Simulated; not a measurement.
**The vacancy V_F in CaF2 (Fm-3m) at charge +1**

Wanted: the geometry of V_F at charge +1 in CaF2 (Fm-3m), and the states that it brings. We take a cell of 81 host atoms with 1 F taken out.

Calculated with an electronic-structure code; plane-wave PAW DFT, PBEsol; relaxation of all atoms of a supercell at fixed charge in a uniform background; PAW set soft_1.

The cell holds 80 atoms: 27 Ca and 53 F. Cell: a = 11.498 Å, b = 11.498 Å, c = 11.498 Å, α = 60.0°, β = 60.0°, γ = 60.0°. It derives from CaF2 (space group Fm-3m). Nearest the centre at fractional (0.417, 0.417, 0.417): Ca42 at 2.35 Å, Ca48 at 2.35 Å, Ca66 at 2.35 Å, Ca40 at 2.35 Å, F38 at 2.71 Å, F32 at 2.71 Å, F14 at 2.71 Å, F11 at 2.71 Å. The cell carries charge +1.

Structure file:

```xyz
80
Lattice="0.0000 8.1305 8.1305 8.1305 0.0000 8.1305 8.1305 8.1305 0.0000" Properties=species:S:1:pos:R:3 pbc="T T T"
Ca    0.0000    0.0000    0.0000
F     4.0652    4.0652    4.0652
F     1.3550    1.3550    1.3550
Ca    2.7101    2.7101    0.0000
F     6.7754    6.7754    4.0652
F     4.0652    4.0652    1.3550
Ca    5.4203    5.4203    0.0000
F     9.4856    9.4856    4.0652
F     6.7754    6.7754    1.3550
Ca    2.7101    0.0000    2.7101
F     6.7754    4.0652    6.7754
F     4.0652    1.3550    4.0652
Ca    5.4202    2.7101    2.7101
F     9.4855    6.7754    6.7754
F     6.7754    4.0652    4.0652
Ca    8.1305    5.4203    2.7101
F    12.1957    9.4856    6.7754
F     9.4856    6.7754    4.0652
Ca    5.4203    0.0000    5.4203
F     9.4856    4.0652    9.4856
F     6.7754    1.3550    6.7754
Ca    8.1305    2.7101    5.4203
F    12.1957    6.7754    9.4856
F     9.4856    4.0652    6.7754
Ca   10.8407    5.4203    5.4203
F    14.9059    9.4856    9.4856
F    12.1957    6.7754    6.7754
Ca    0.0000    2.7101    2.7101
F     4.0652    6.7754    6.7754
F     1.3550    4.0652    4.0652
Ca    2.7101    5.4202    2.7101
F     6.7754    9.4855    6.7754
F     4.0652    6.7754    4.0652
Ca    5.4203    8.1305    2.7101
F     9.4856   12.1957    6.7754
F     6.7754    9.4856    4.0652
Ca    2.7101    2.7101    5.4202
F     6.7754    6.7754    9.4855
F     4.0652    4.0652    6.7754
Ca    5.4202    5.4202    5.4202
F     9.4855    9.4855    9.4855
Ca    8.1305    8.1305    5.4202
F    12.1957   12.1957    9.4855
F     9.4856    9.4856    6.7754
Ca    5.4203    2.7101    8.1305
F     9.4856    6.7754   12.1957
F     6.7754    4.0652    9.4856
Ca    8.1305    5.4202    8.1305
F    12.1957    9.4855   12.1957
F     9.4856    6.7754    9.4856
Ca   10.8407    8.1305    8.1305
F    14.9059   12.1957   12.1957
F    12.1957    9.4856    9.4856
Ca    0.0000    5.4203    5.4203
F     4.0652    9.4856    9.4856
F     1.3550    6.7754    6.7754
Ca    2.7101    8.1305    5.4203
F     6.7754   12.1957    9.4856
F     4.0652    9.4856    6.7754
Ca    5.4203   10.8407    5.4203
F     9.4856   14.9059    9.4856
F     6.7754   12.1957    6.7754
Ca    2.7101    5.4203    8.1305
F     6.7754    9.4856   12.1957
F     4.0652    6.7754    9.4856
Ca    5.4202    8.1305    8.1305
F     9.4855   12.1957   12.1957
F     6.7754    9.4856    9.4856
Ca    8.1305   10.8407    8.1305
F    12.1957   14.9059   12.1957
F     9.4856   12.1957    9.4856
Ca    5.4203    5.4203   10.8407
F     9.4856    9.4856   14.9059
F     6.7754    6.7754   12.1957
Ca    8.1305    8.1305   10.8407
F    12.1957   12.1957   14.9059
F     9.4856    9.4856   12.1957
Ca   10.8407   10.8407   10.8407
F    14.9059   14.9059   14.9059
F    12.1957   12.1957   12.1957
```

Known beforehand: the electronic dielectric constant, 2.32, and the static one, 8.08, computed on the host (DFPT, PBEsol).

The cell's shortest repeat is 11.5 Å.

```yaml
charge: +1
total_moment: none, the run has no spin polarisation
energy_gained_in_the_first_finished_relaxation_of_this_state_as_set_up: 1.70 eV, from the randomly displaced start
largest_displacement_from_the_ideal_sites: 0.24 Å
atoms_nearest_to_the_centre: F 2.47, F 2.47, F 2.47, F 2.47, F 2.47, F 2.47, Ca 2.50, Ca 2.51, Ca 2.51, Ca 2.51 Å
```

What this shows: At charge +1 the cell relaxes by 1.70 eV from its start (a figure that depends in part on that start) in its first finished relaxation; after the last one (PBEsol) atoms stand up to 0.24 Å from the ideal sites. The energy fell by 1.697 eV from the randomly displaced start; against the sites as typed, F14 ends farthest off, by 0.24 Å, once the mean shift is taken out. The character of the states at the filling edge was not obtained, because no run with that analysis finished for this charge. Keep in mind: one k-point off the zone centre stands for the whole zone; PBEsol makes the gap too small and tends to spread out bound carriers.

Q: Write an input and a launch command for the first run that leads to these results.

The input that was used:

qp1.relax/input.yaml

```yaml
crystal:
  lattice:
    - [0.0, 2.71015139, 2.71015139]
    - [2.71015139, 0.0, 2.71015139]
    - [2.71015139, 2.71015139, 0.0]
  atoms:
    - { symbol: Ca, position: [0.0, 0.0, 0.0] }
    - { symbol: F, position: [0.75, 0.75, 0.75] }
    - { symbol: F, position: [0.25, 0.25, 0.25] }
  supercell: [3, 3, 3]
  defects: [{ vacancy: 41 }]
total_charge: 1
basis:
  ecutwfc: 420
  xc_grid: 2
hamiltonian:
  xc: pbesol
  pseudopotentials: { kind: paw, paw: { folder: soft_1 }, xc_functional: pbe }
kpoints:
  mp_grid: { grid: [1, 1, 1], shift: [0.25, 0.25, 0.25] }
scf:
  occupations: { method: fixed }
  max_iter: 60
output:
  forces: true
  charged_corrections:
    epsilon: 2.32
    static_epsilon: 8.08
    defect_position: [0.416667, 0.416667, 0.416667]
relax:
  f_tol: 0.015
  max_steps: 60
  random_displacement: { amplitude: 0.04, seed: 5893 }
checkpoint:
  write: "../qp1.relax.run"
  compress: false
  write_wavefunctions: true
  write_every: 100000
```

The run is started by

```sh
dft run input.yaml --threads 32 --pin off --max-ram 84787MiB --backend cuda --events-out ev --progress --plain --runs-dir out --max-vram 78GiB
```

Measured cost of this study's runs, whether or not they are used above (PBEsol, Ca27F53, 80 atoms, charge +1, k-mesh 1×1×1), all on 1 × NVIDIA GB200 (shared by up to 2 runs) with 32 threads of Arm Neoverse V2, shared host:

| run | cutoff | wall time |
| --- | --- | --- |
| relaxation of atoms | 420 eV | 4 s |
| SCF (altered settings) | 250 eV | 1.8 s |
| SCF (altered settings) | 300 eV | 1.6 s |
| SCF (altered settings) | 350 eV | 1.9 s |
| SCF | 420 eV | 2.1 s |
| SCF | 500 eV | 2.1 s |
| SCF | 600 eV | 1.9 s |
| SCF | 750 eV | 2.4 s |

[Logs are printed without paths, hosts, clocks, repeated set-up lines and the standing remarks that a program may print on its own settings, such as how far it seeks lower states.]

[Hosts, paths, dates, database ids (printed as entryN), source tags and the programs' standing remarks are cut or masked in the printed files.]

[A defect's name tells the site on which it was built; relaxed atoms can leave that site.]

[For some hosts the program warned that the k-mesh of the response run may be too coarse for force constants and the static dielectric constant; such warnings are not shown here.]
